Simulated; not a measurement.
# Charge state −1 of P_Zn in ZnS (F-43m)

One charge state (−1) of a substitutional impurity in ZnS (F-43m), run in a cell of 54 host atoms with 1 Zn taken out and 1 P put in.

Main program and level: unnamed code; plane-wave PAW DFT, r2SCAN; relaxation and single points of a defect supercell at fixed charge in a uniform background.

## 1. The structure

The cell holds 54 atoms: 26 Zn, 27 S and 1 P. Its edges and angles: a = 11.435 Å, b = 11.435 Å, c = 11.435 Å, α = 60.0°, β = 60.0°, γ = 60.0°. It derives from ZnS (space group F-43m). Nearest the centre at fractional (0.667, 0.333, 0.667): P47 at 0.00 Å, S22 at 2.33 Å, S40 at 2.33 Å, S24 at 2.33 Å, S28 at 2.33 Å, Zn11 at 3.81 Å, Zn51 at 3.81 Å, Zn43 at 3.81 Å. The cell carries charge −1.

As a file:

```xyz
54
Lattice="0.0000 8.0855 8.0855 8.0855 0.0000 8.0855 8.0855 8.0855 0.0000" Properties=species:S:1:pos:R:3 pbc="T T T"
Zn    0.0000    0.0000    0.0000
S     4.0427    4.0427    4.0427
Zn    2.6952    2.6952    0.0000
S     6.7379    6.7379    4.0427
Zn    5.3903    5.3903    0.0000
S     9.4331    9.4331    4.0427
Zn    2.6952    0.0000    2.6952
S     6.7379    4.0427    6.7379
Zn    5.3903    2.6952    2.6952
S     9.4331    6.7379    6.7379
Zn    8.0855    5.3903    2.6952
S    12.1282    9.4331    6.7379
Zn    5.3903    0.0000    5.3903
S     9.4331    4.0427    9.4331
Zn    8.0855    2.6952    5.3903
S    12.1282    6.7379    9.4331
Zn   10.7806    5.3903    5.3903
S    14.8234    9.4331    9.4331
Zn    0.0000    2.6952    2.6952
S     4.0427    6.7379    6.7379
Zn    2.6952    5.3903    2.6952
S     6.7379    9.4331    6.7379
Zn    5.3903    8.0855    2.6952
S     9.4331   12.1282    6.7379
Zn    2.6952    2.6952    5.3903
S     6.7379    6.7379    9.4331
Zn    5.3903    5.3903    5.3903
S     9.4331    9.4331    9.4331
Zn    8.0855    8.0855    5.3903
S    12.1282   12.1282    9.4331
Zn    5.3903    2.6952    8.0855
S     9.4331    6.7379   12.1282
Zn    8.0855    5.3903    8.0855
S    12.1282    9.4331   12.1282
Zn   10.7806    8.0855    8.0855
S    14.8234   12.1282   12.1282
Zn    0.0000    5.3903    5.3903
S     4.0427    9.4331    9.4331
Zn    2.6952    8.0855    5.3903
S     6.7379   12.1282    9.4331
Zn    5.3903   10.7806    5.3903
S     9.4331   14.8234    9.4331
Zn    2.6952    5.3903    8.0855
S     6.7379    9.4331   12.1282
Zn    5.3903    8.0855    8.0855
S     9.4331   12.1282   12.1282
P     8.0855   10.7806    8.0855
S    12.1282   14.8234   12.1282
Zn    5.3903    5.3903   10.7806
S     9.4331    9.4331   14.8234
Zn    8.0855    8.0855   10.7806
S    12.1282   12.1282   14.8234
Zn   10.7806   10.7806   10.7806
S    14.8234   14.8234   14.8234
```

Screening for the image-charge correction: ε∞ = 6.09, ε0 = 9.21, computed on the host (DFPT, PBEsol, on the r2SCAN cell), and a cell off the functional's own equilibrium shifts the ionic part.

The cell's shortest repeat is 11.4 Å.

The run is spin-polarised, with the moment locked to 2 μB.

## 2. Relaxation, r2SCAN

Random displacements of about 0.05 Å break the site symmetry at the start, so that the relaxation can reach a distorted minimum if there is one. Forces are taken at one point at (¼, ¼, ¼). The cell holds 1 electron more than the neutral one, with a uniform background that keeps it neutral on the whole. The moment is locked at 2 μB to get this spin state; other moments, where tried, are runs of their own.

The input, qm1_M2.relax/input.yaml:

```yaml
crystal:
  lattice:
    - [0.0, 2.69516123, 2.69516123]
    - [2.69516123, 0.0, 2.69516123]
    - [2.69516123, 2.69516123, 0.0]
  atoms:
    - { symbol: Zn, position: [0.0, 0.0, 0.0] }
    - { symbol: S, position: [0.75, 0.75, 0.75] }
  supercell: [3, 3, 3]
  defects: [{ substitution: { at: 46, symbol: P } }]
total_charge: -1
basis:
  ecutwfc: 500
  xc_grid: 2
hamiltonian:
  xc: r2scan
  pseudopotentials: { kind: paw, paw: { folder: soft_1 } }
kpoints:
  mp_grid: { grid: [1, 1, 1], shift: [0.25, 0.25, 0.25] }
magnetization:
  spin_polarized: true
  initial_magnetization: 2
  spin_locking: { lock_magnetization: hard }
scf:
  occupations: { method: fixed }
  max_iter: 80
output:
  forces: true
  charged_corrections: { epsilon: 6.09, static_epsilon: 9.21 }
relax:
  f_tol: 0.02
  max_steps: 80
  random_displacement: { amplitude: 0.05, seed: 3846 }
checkpoint:
  write: "../qm1_M2.relax.run"
  compress: false
  write_wavefunctions: true
  write_every: 100000
```

The run is started by

```bash
$ dft run input.yaml --threads 4 --pin off --max-ram 15073MiB --backend cpu --events-out ev --progress --plain --runs-dir out
```

Numbers of over 12 decimals in the logs are rounded to 6 here.

What it wrote:

```text
[... repeated set-up lines and file paths are left out, and long positions are rounded to six places ...]
Warning: This run holds its total moment fixed (magnetization.spin_locking.lock_magnetization: hard) and mixes its density by anderson or broyden (scf.mixing.algorithm, typed or taken by auto). [...]
Engine: dft, aarch64-unknown-linux-gnu
Pseudopotentials: kind: paw
Pseudopotential: Zn, paw, valence charge 12, recommended cutoff 500 eV (meta_gga), soft_1/Zn.paw
Pseudopotential: S, paw, valence charge 6, recommended cutoff 500 eV (meta_gga), soft_1/S.paw
Pseudopotential: P, paw, valence charge 5, recommended cutoff 500 eV (meta_gga), soft_1/P.paw
Functional definition: r2SCAN
  parameter k0 = 0.174
  parameter k1 = 0.065
  parameter a1 = 4.9479
  exchange = r2scan_x(k0 = k0, k1 = k1, a1 = a1)
  correlation = r2scan_c
Crystal: 54 atoms, lattice volume = 1057.178 Å³
Basis set: ecut = 500 eV, 26813 PW (Γ), exchange–correlation on 180×180×180 points (8 copies of the dense FFT grid, shifted against one another)
Bands: 295, of which v1, the nominal top of the filled ones, is band 240 counted from 1 (239 counted from 0)
Symmetry: 1 space group operations
k-points: 1
Non-local potential: Zn, projectors of the file, l = 0: 2, l = 1: 2, l = 2: 3, l = 3: 1
Non-local potential: S, projectors of the file, l = 0: 2, l = 1: 2, l = 2: 1
Non-local potential: P, projectors of the file, l = 0: 2, l = 1: 2, l = 2: 1
PAW form: soft (Blöchl's): semilocal exchange-correlation on the pseudo side does not see the compensation charge
PAW frozen core: Zn, regenerated for the run's functional (the file was generated under x = pbe(κ = 0.804, μ = 0.219515), c = pbe(β = 0.066725))
PAW frozen core: S, regenerated for the run's functional (the file was generated under x = pbe(κ = 0.804, μ = 0.219515), c = pbe(β = 0.066725))
PAW frozen core: P, regenerated for the run's functional (the file was generated under x = pbe(κ = 0.804, μ = 0.219515), c = pbe(β = 0.066725))
PAW one-centre angular grid: Zn, 590 points (default); XC on 160 Gauss nodes
PAW one-centre angular grid: S, 302 points (default); XC on 160 Gauss nodes
PAW one-centre angular grid: P, 302 points (default); XC on 160 Gauss nodes
Initial density: superposition of atomic densities (chi_scale 0.1, normalization cell, long waves kept (reshape's long-wave potential 0.17 eV rms))
Starting moments: Σ|m| = 2 μB on 54 of 54 sites
Initial wavefunctions: pseudopotential atomic-orbital guess
Functional: x = r2scan, c = r2scan; τ floored in thin density (d = 2e-4 eV/Å³)
SCF iter   1: F=—  HF=-111720.361421 eV  |F-HF|=—  |Δ(HF+E_count)|=         —  Δρ=2.52e-2 (↑2.11e-2 ↓2.52e-2)  dr2=1.53e1  dr2_τ=1.09e-1  dr2_m=1.00e-1  M=2.000 μB ∫|m|=2.000 μB  β_m=1.20  ethr=3.10e-3  ⟨swp⟩=6.0  Hψ=2188  notcnv=0  defer=94
preconditioner: auto → Resta (q_TF=auto, 2.392 Å⁻¹)  ε∞=5.5  [insulator: Δε(μ)=0.185 eV  Ē_g=11.766 eV  n_scr=258 (ndim 8)  ℏωp=25.0 eV  f_vac=0.000  ε∞_Penn≈5.5]
spin=Collinear: Resta preconditioning applied to the charge; magnetization (m = ρ↑ − ρ↓) channel mixes plain (no charge-response kernel on spin).
SCF iter   2: F=—  HF=-111719.783033 eV  |F-HF|=—  |Δ(HF+E_count)|=   5.78e-1  Δρ=1.44e-2 (↑1.44e-2 ↓1.40e-2)  dr2=6.33e0  dr2_τ=1.10e-2  dr2_m=5.86e-3  M=2.000 μB ∫|m|=2.064 μB  β_m=1.20  ethr=3.10e-3  ⟨swp⟩=2.5  Hψ=1076  notcnv=0  defer=105  κ⁻¹=1.0e0(r=1)
SCF iter   3: F=—  HF=-111719.787211 eV  |F-HF|=—  |Δ(HF+E_count)|=   4.18e-3  Δρ=7.30e-3 (↑7.30e-3 ↓5.71e-3)  dr2=1.92e0  dr2_τ=6.73e-3  dr2_m=6.03e-2  M=2.000 μB ∫|m|=2.146 μB  β_m=1.20  ethr=1.32e-3  ⟨swp⟩=3.0  Hψ=953  notcnv=0  defer=105  κ⁻¹=7.9e-2(r=2)
SCF iter   4: F=—  HF=-111719.899075 eV  |F-HF|=—  |Δ(HF+E_count)|=   1.12e-1  Δρ=5.79e-3 (↑5.79e-3 ↓4.94e-3)  dr2=1.42e0  dr2_τ=2.92e-3  dr2_m=1.50e-2  M=2.000 μB ∫|m|=2.115 μB  β_m=1.20  ethr=3.99e-4  ⟨swp⟩=3.0  Hψ=1077  notcnv=0  defer=106  κ⁻¹=8.1e-3(r=3)
SCF iter   5: F=—  HF=-111719.834750 eV  |F-HF|=—  |Δ(HF+E_count)|=   6.43e-2  Δρ=2.07e-3 (↑1.92e-3 ↓2.07e-3)  dr2=1.35e-1  dr2_τ=8.22e-4  dr2_m=1.34e-2  M=2.000 μB ∫|m|=2.165 μB  β_m=1.20  ethr=2.96e-4  ⟨swp⟩=4.0  Hψ=1520  notcnv=0  defer=106  κ⁻¹=3.0e-3(r=4)
SCF iter   6: F=—  HF=-111719.899727 eV  |F-HF|=—  |Δ(HF+E_count)|=   6.50e-2  Δρ=1.18e-3 (↑1.18e-3 ↓1.11e-3)  dr2=5.60e-2  dr2_τ=2.39e-4  dr2_m=2.05e-3  M=2.000 μB ∫|m|=2.139 μB  β_m=1.20  ethr=2.80e-5  ⟨swp⟩=3.5  Hψ=1270  notcnv=0  defer=106  κ⁻¹=2.5e-3(r=5)
SCF iter   7: F=—  HF=-111719.911642 eV  |F-HF|=—  |Δ(HF+E_count)|=   1.19e-2  Δρ=9.58e-4 (↑9.58e-4 ↓6.87e-4)  dr2=3.16e-2  dr2_τ=7.97e-5  dr2_m=6.88e-4  M=2.000 μB ∫|m|=2.132 μB  β_m=1.20  ethr=1.17e-5  ⟨swp⟩=4.0  Hψ=1407  notcnv=0  defer=106  κ⁻¹=9.4e-4(r=6)
SCF iter   8: F=—  HF=-111719.915673 eV  |F-HF|=—  |Δ(HF+E_count)|=   4.03e-3  Δρ=9.22e-4 (↑9.22e-4 ↓5.17e-4)  dr2=2.77e-2  dr2_τ=3.90e-5  dr2_m=6.44e-4  M=2.000 μB ∫|m|=2.136 μB  β_m=1.20  ethr=6.58e-6  ⟨swp⟩=4.0  Hψ=1194  notcnv=0  defer=106  κ⁻¹=1.5e-4(r=7)
SCF iter   9: F=—  HF=-111719.915878 eV  |F-HF|=—  |Δ(HF+E_count)|=   2.05e-4  Δρ=8.89e-4 (↑8.89e-4 ↓5.07e-4)  dr2=2.67e-2  dr2_τ=3.38e-5  dr2_m=5.32e-4  M=2.000 μB ∫|m|=2.136 μB  β_m=1.20  ethr=5.76e-6  ⟨swp⟩=2.5  Hψ=920  notcnv=0  defer=106  κ⁻¹=6.1e-6(r=8)
SCF iter  10: F=—  HF=-111719.907486 eV  |F-HF|=—  |Δ(HF+E_count)|=   8.39e-3  Δρ=4.31e-4 (↑3.54e-4 ↓4.31e-4)  dr2=8.45e-3  dr2_τ=3.36e-5  dr2_m=3.62e-4  M=2.000 μB ∫|m|=2.145 μB  β_m=1.20  ethr=5.57e-6  ⟨swp⟩=5.0  Hψ=1485  notcnv=0  defer=106  κ⁻¹=4.1e-6(r=8)
SCF iter  11: F=—  HF=-111719.910855 eV  |F-HF|=—  |Δ(HF+E_count)|=   3.37e-3  Δρ=2.93e-4 (↑2.93e-4 ↓1.83e-4)  dr2=1.27e-3  dr2_τ=1.08e-5  dr2_m=3.12e-4  M=2.000 μB ∫|m|=2.137 μB  β_m=1.20  ethr=1.76e-6  ⟨swp⟩=3.0  Hψ=1453  notcnv=0  defer=106  κ⁻¹=1.6e-5(r=8)
SCF iter  12: F=—  HF=-111719.912184 eV  |F-HF|=—  |Δ(HF+E_count)|=   1.33e-3  Δρ=3.96e-4 (↑3.96e-4 ↓9.89e-5)  dr2=1.95e-3  dr2_τ=1.27e-5  dr2_m=3.98e-4  M=2.000 μB ∫|m|=2.140 μB  β_m=1.20  ethr=2.65e-7  ⟨swp⟩=3.5  Hψ=1402  notcnv=0  defer=106  κ⁻¹=1.9e-5(r=8)
SCF iter  13: F=—  HF=-111719.913992 eV  |F-HF|=—  |Δ(HF+E_count)|=   1.81e-3  Δρ=2.34e-4 (↑2.34e-4 ↓7.72e-5)  dr2=7.30e-4  dr2_τ=4.81e-6  dr2_m=1.37e-4  M=2.000 μB ∫|m|=2.141 μB  β_m=1.20  ethr=2.65e-7  ⟨swp⟩=4.0  Hψ=1509  notcnv=0  defer=106  κ⁻¹=2.1e-4(r=8)
SCF iter  14: F=—  HF=-111719.914888 eV  |F-HF|=—  |Δ(HF+E_count)|=   8.96e-4  Δρ=8.42e-5 (↑8.42e-5 ↓5.57e-5)  dr2=1.53e-4  dr2_τ=6.93e-7  dr2_m=1.10e-5  M=2.000 μB ∫|m|=2.140 μB  β_m=1.20  ethr=1.52e-7  ⟨swp⟩=4.0  Hψ=1885  notcnv=0  defer=106  κ⁻¹=5.0e-4(r=8)
[...]
relax step  26: F+E_penalty+E_count = -111722.38704524 eV  Δ(F+E_penalty+E_count) = -6.256e-3 eV  max|allowed force component| = 1.115e-1 eV/Å  Δτ_max = 0.1125 Å  (9 SCF iters, dr2 threshold 2.05e-6 eV, accepted)
relax step  27: F+E_penalty+E_count = -111722.39064977 eV  Δ(F+E_penalty+E_count) = -3.605e-3 eV  max|allowed force component| = 1.866e-2 eV/Å  Δτ_max = 0.0584 Å  (8 SCF iters, dr2 threshold 2.35e-6 eV, accepted)
iter 1 solved again at ethr=1.41e-10 eV; its pass at ethr=3.10e-3 eV (dr2=6.79e-7 eV) is discarded
SCF iter   1: F=—  HF=-111722.390650 eV  |F-HF|=—  |Δ(HF+E_count)|=         —  Δρ=4.36e-6 (↑4.35e-6 ↓4.36e-6)  dr2=6.78e-7  dr2_τ=3.83e-9  dr2_m=1.29e-8  M=2.000 μB ∫|m|=2.138 μB  β_m=1.20  ethr=1.41e-10  ⟨swp⟩=1.0  Hψ=1494  notcnv=0  defer=103
SCF iter   2: F=—  HF=-111722.390650 eV  |F-HF|=—  |Δ(HF+E_count)|=   1.89e-7  Δρ=3.25e-6 (↑3.25e-6 ↓3.19e-6)  dr2=4.09e-7  dr2_τ=1.84e-9  dr2_m=8.97e-10  M=2.000 μB ∫|m|=2.138 μB  β_m=1.20  ethr=1.41e-10  ⟨swp⟩=2.0  Hψ=915  notcnv=0  defer=103  κ⁻¹=1.0e0(r=1)
SCF iter   3: F=—  HF=-111722.390650 eV  |F-HF|=—  |Δ(HF+E_count)|=   2.31e-7  Δρ=1.14e-6 (↑1.14e-6 ↓1.09e-6)  dr2=6.47e-8  dr2_τ=2.78e-10  dr2_m=2.01e-9  M=2.000 μB ∫|m|=2.138 μB  β_m=1.20  ethr=2.08e-11  ⟨swp⟩=3.0  Hψ=2343  notcnv=0  κ⁻¹=3.1e-2(r=2)
SCF iter   4: F=-111722.390650 eV  HF=-111722.390650 eV  |F-HF|=6.98e-10  |Δ(HF+E_count)|=   3.39e-8  Δρ=6.14e-7 (↑6.04e-7 ↓6.14e-7)  dr2=2.39e-8  dr2_τ=7.74e-11  dr2_m=3.29e-10  M=2.000 μB ∫|m|=2.138 μB  ethr=1.35e-11  ⟨swp⟩=4.0  Hψ=1984  notcnv=0
SCF 28 converged in 4 iterations: F = -111722.390650 eV  dr2 = 2.39e-8
relax step  28: F+E_penalty+E_count = -111722.39064996 eV  Δ(F+E_penalty+E_count) = -1.834e-7 eV  max|allowed force component| = 1.864e-2 eV/Å  Δτ_max = 0.0000 Å  (4 SCF iters, accepted)
NSCF: frozen V_eff on 1 k-points
the band table was solved once a step of the walk had ended and its energy, with any forces and stress, was formed, with the checks that follow a solve (2623 applications of the Hamiltonian). They found nothing against the state; [...]
iter 1 solved again at ethr=4.98e-12 eV; its pass at ethr=3.10e-3 eV (dr2=2.39e-8 eV) is discarded
SCF iter   1: F=—  HF=-111722.390650 eV  |F-HF|=—  |Δ(HF+E_count)|=         —  Δρ=6.14e-7 (↑6.05e-7 ↓6.14e-7)  dr2=2.39e-8  dr2_τ=7.75e-11  dr2_m=3.29e-10  M=2.000 μB ∫|m|=2.138 μB  β_m=1.20  ethr=4.98e-12  ⟨swp⟩=2.0  Hψ=2117  notcnv=0
SCF iter   2: F=-111722.390650 eV  HF=-111722.390650 eV  |F-HF|=6.55e-10  |Δ(HF+E_count)|=   1.47e-9  Δρ=4.61e-7 (↑4.61e-7 ↓4.41e-7)  dr2=1.48e-8  dr2_τ=3.13e-11  dr2_m=2.28e-11  M=2.000 μB ∫|m|=2.138 μB  ethr=4.98e-12  ⟨swp⟩=3.0  Hψ=1504  notcnv=0
SCF 29 converged in 2 iterations: F = -111722.390650 eV  dr2 = 1.48e-8
NSCF: frozen V_eff on 1 k-points
the band table was solved once a step of the walk had ended and its energy, with any forces and stress, was formed, with the checks that follow a solve (1799 applications of the Hamiltonian). They found nothing against the state; [...]
SCF converged after 2 iterations
Stability not checked: this state was not tested for a lower state beside it, because the mixer in use, unlike msr1, does not test its closes by its own steps (another_mixer; see scf.mixing.algorithm and scf.lower_state_search)
Magnetization: 2.0000 μB (241.0000 up, 239.0000 down)
Absolute magnetization: 2.1441 μB (∫|ρ↑−ρ↓|, with the PAW one-centre terms)
Spin contamination: 0.0097 ħ² per cell (⟨S²⟩ above its minimum at these occupations)
Per-site moments (μB) at R_I (Å): [(0.000312166, 0.959834), (0.00251012, 0.955235), (6.294655953486475e-5, 0.961378), [... 51 left out ...]
Free energy (F): -111722.390650 eV
Harris-Foulkes:  -111722.390650 eV  (|F-HF|=6.55e-10)
Internal energy: -111722.390650 eV  (E = F + TS)
E sigma→0 (E₀):  -111722.390650 eV
Fermi energy:    6.892107 (↑ 6.892107, ↓ 5.976709) eV
--- Per-component energies (eV) ---
  E_band       = -39.592200
  E_kinetic    = 6746.061274
  E_local      = -59774.761485  (includes V_loc(G=0)·N_el)
  E_nonlocal   = 22454.297682
  E_hartree    = 22901.890317
  E_xc         = -4165.764428
  E_vxc        = -3822.756718  (∫ρ·V_xc dr)
  E_paw        = -67054.809122  (= ΣΔE_a)
  E_vpaw       = -11631.663107  (= ΣTr[D̂ρ^β])
  E_aug_tail   = 0.001836  (compensation charges beyond the density's cutoff)
  E_vtau       = 185.447676  (kinetic-family band-sum trace: ∫τ·v_τ [+ j·A + Jᵃ·Aᵃ] dr)
  E_ewald      = -32821.504141
  E_core_change = -7.802582  (= ΣΔE_core)
  E_smearing   = -0.000000  (= −TS)
  E_closure    = 0.000000  (closes the sum)
  E_deformation_potential = -11.923416  (in the stress; not in F)
  Σ components = -111722.390650   (vs F -111722.390650, Δ=0.00e0)
--- Forces (eV/Å), atoms counted from 1 ---
  atom   1  Zn    -0.00720868     0.00499489     0.00415702
  atom   2  S      0.00601919     0.00109518    -0.00143585
  [... 8 atoms left out ...]
  atom  11  Zn    -0.00570335     0.00243789     0.00605389
  [... 10 atoms left out ...]
  atom  22  S      0.00096392    -0.00035695    -0.00486578
  [... 1 atom left out ...]
  atom  24  S      0.00861292     0.00728680     0.01310649
  atom  25  Zn    -0.00764905    -0.01032766     0.00625598
  [... 2 atoms left out ...]
  atom  28  S      0.00816542     0.00567243     0.00561196
  [... 6 atoms left out ...]
  atom  35  Zn    -0.00394407     0.00381593    -0.00369697
  [... 4 atoms left out ...]
  atom  40  S     -0.00246546    -0.00135285    -0.00121378
  [... 2 atoms left out ...]
  atom  43  Zn    -0.01149830     0.00116253    -0.00151390
  [... 3 atoms left out ...]
  atom  47  P      0.00457350    -0.00347962    -0.00346454
  [... 5 atoms left out ...]
  atom  53  Zn    -0.00690322     0.00705913    -0.00435590
  [... 1 atom left out ...]
  max |Σ_I F_I| component: 1.49e-3 eV/Å
--- Charged-cell corrections in eV (Makov–Payne, q = -1.000 e, ε = 9.210) ---
  F (periodic)     = -111722.390650  (uncorrected; the corrections below are reported, never added to it)
  E_corr1          = +0.221642  (monopole, q²α_M/2εL)
  F Makov-Payne    = -111722.169008  (F + E_corr1; no measured alignment; for a localised charge, not one spread in a band: unchecked)
  no potential alignment in this run, which stands beside a crystal: run the host's input off dft write-host-input, and read the two finished runs by dft place-levels (neither reads a slab, a wire or a sheet, whose cell leaves a vacuum)
--- Band table (eV) ---
  k-point 0 ↑: bands = ["-8.2176", "-7.8458", "-7.6267", "-7.5973", [... 287 left out ...] "12.6998", "12.8517", "12.8707", "12.9693"]
  k-point 0 ↓: bands = ["-8.1469", "-7.7709", "-7.5717", "-7.5601", [... 287 left out ...] "12.7449", "12.8670", "12.8925", "12.9902"]
--- Relaxed structure (28 steps of the walk, 28 accepted, 0 SCFs on fresh bases) ---
  F+E_penalty+E_count = -111722.39064996 eV   max|allowed force component| = 1.864e-2 eV/Å
  atoms:
    - { symbol: Zn, position: [-0.000956, -0.001799, -0.001956] }
    - { symbol: S, position: [0.248115, 0.248585, 0.253109] }
    [... 8 atoms left out ...]
    - { symbol: Zn, position: [-0.001720, 0.329408, 0.662432] }
    [... 10 atoms left out ...]
    - { symbol: S, position: [0.587138, 0.256484, 0.589300] }
    [... 1 atom left out ...]
    - { symbol: S, position: [0.575531, 0.225197, 0.954147] }
    - { symbol: Zn, position: [0.330469, 0.326942, 0.005135] }
    [... 2 atoms left out ...]
    - { symbol: S, position: [0.576000, 0.620276, 0.558606] }
    [... 6 atoms left out ...]
    - { symbol: Zn, position: [0.330926, 0.671541, 0.660184] }
    [... 4 atoms left out ...]
    - { symbol: S, position: [0.918287, 0.247758, 0.581041] }
    [... 2 atoms left out ...]
    - { symbol: Zn, position: [0.666100, 0.330736, 0.005242] }
    [... 3 atoms left out ...]
    - { symbol: P, position: [0.629805, 0.396875, 0.731063] }
    [... 5 atoms left out ...]
    - { symbol: Zn, position: [0.666136, 0.672576, 0.663279] }
    [... 1 atom left out ...]
```

It took 30 min on 4 threads of Arm Neoverse V1, shared host; peak memory 4.9 GiB.

The steps of the relaxation (22 of 28):

```csv
step,energy less that of the first step (eV),largest force component (eV/Å)
1,0.0000,1.3767
2,-1.0471,1.5828
4,-1.9746,0.3084
5,-2.0786,0.1719
6,-2.1417,0.1802
7,-2.1606,0.3001
9,-2.1801,0.0381
10,-2.1820,0.0314
11,-2.1830,0.0258
13,-2.1844,0.0343
14,-2.1877,0.0845
15,-2.1950,0.1306
16,-2.2026,0.1578
18,-2.2457,0.1476
19,-2.2816,0.2818
20,-2.3187,0.3012
22,-2.4333,0.0948
23,-2.4505,0.0957
24,-2.4518,0.2396
25,-2.4658,0.1041
27,-2.4757,0.0187
28,-2.4757,0.0186
```

The atoms that moved most (Å, from the sites as typed, ahead of the random displacement, the mean shift of all atoms taken out):

```csv
atom,dx,dy,dz,length
P47,1.032,0.222,0.214,1.077
S24,0.100,0.240,-0.265,0.371
S28,0.096,-0.259,0.238,0.365
Zn37,-0.117,0.068,-0.082,0.158
Zn51,-0.117,-0.079,0.067,0.156
S22,0.098,0.079,0.081,0.150
Zn41,0.057,-0.058,0.088,0.119
Zn45,0.056,0.086,-0.055,0.116
```

The largest force component ends at 0.0186 eV/Å, within the tolerance of 0.02 eV/Å. The energy fell by 2.48 eV, counted from the randomly displaced start.

Neighbours of P47 at the end:

```csv
atom,distance (Å)
S24,2.318
S28,2.323
S40,2.894
Zn43,3.031
Zn53,3.042
S22,3.101
S30,3.388
Zn25,3.418
Zn35,3.419
```

[end of part 1 of 2]

[Logs are printed without paths, hosts, clocks, repeated set-up lines and the standing remarks that a program may print on its own settings, such as how far it seeks lower states.]

[Hosts, paths, dates, database ids (printed as entryN), source tags and the programs' standing remarks are cut or masked in the printed files.]

[A defect's name tells the site on which it was built; relaxed atoms can leave that site.]

[For some hosts the program warned that the k-mesh of the response run may be too coarse for force constants and the static dielectric constant; such warnings are not shown here.]
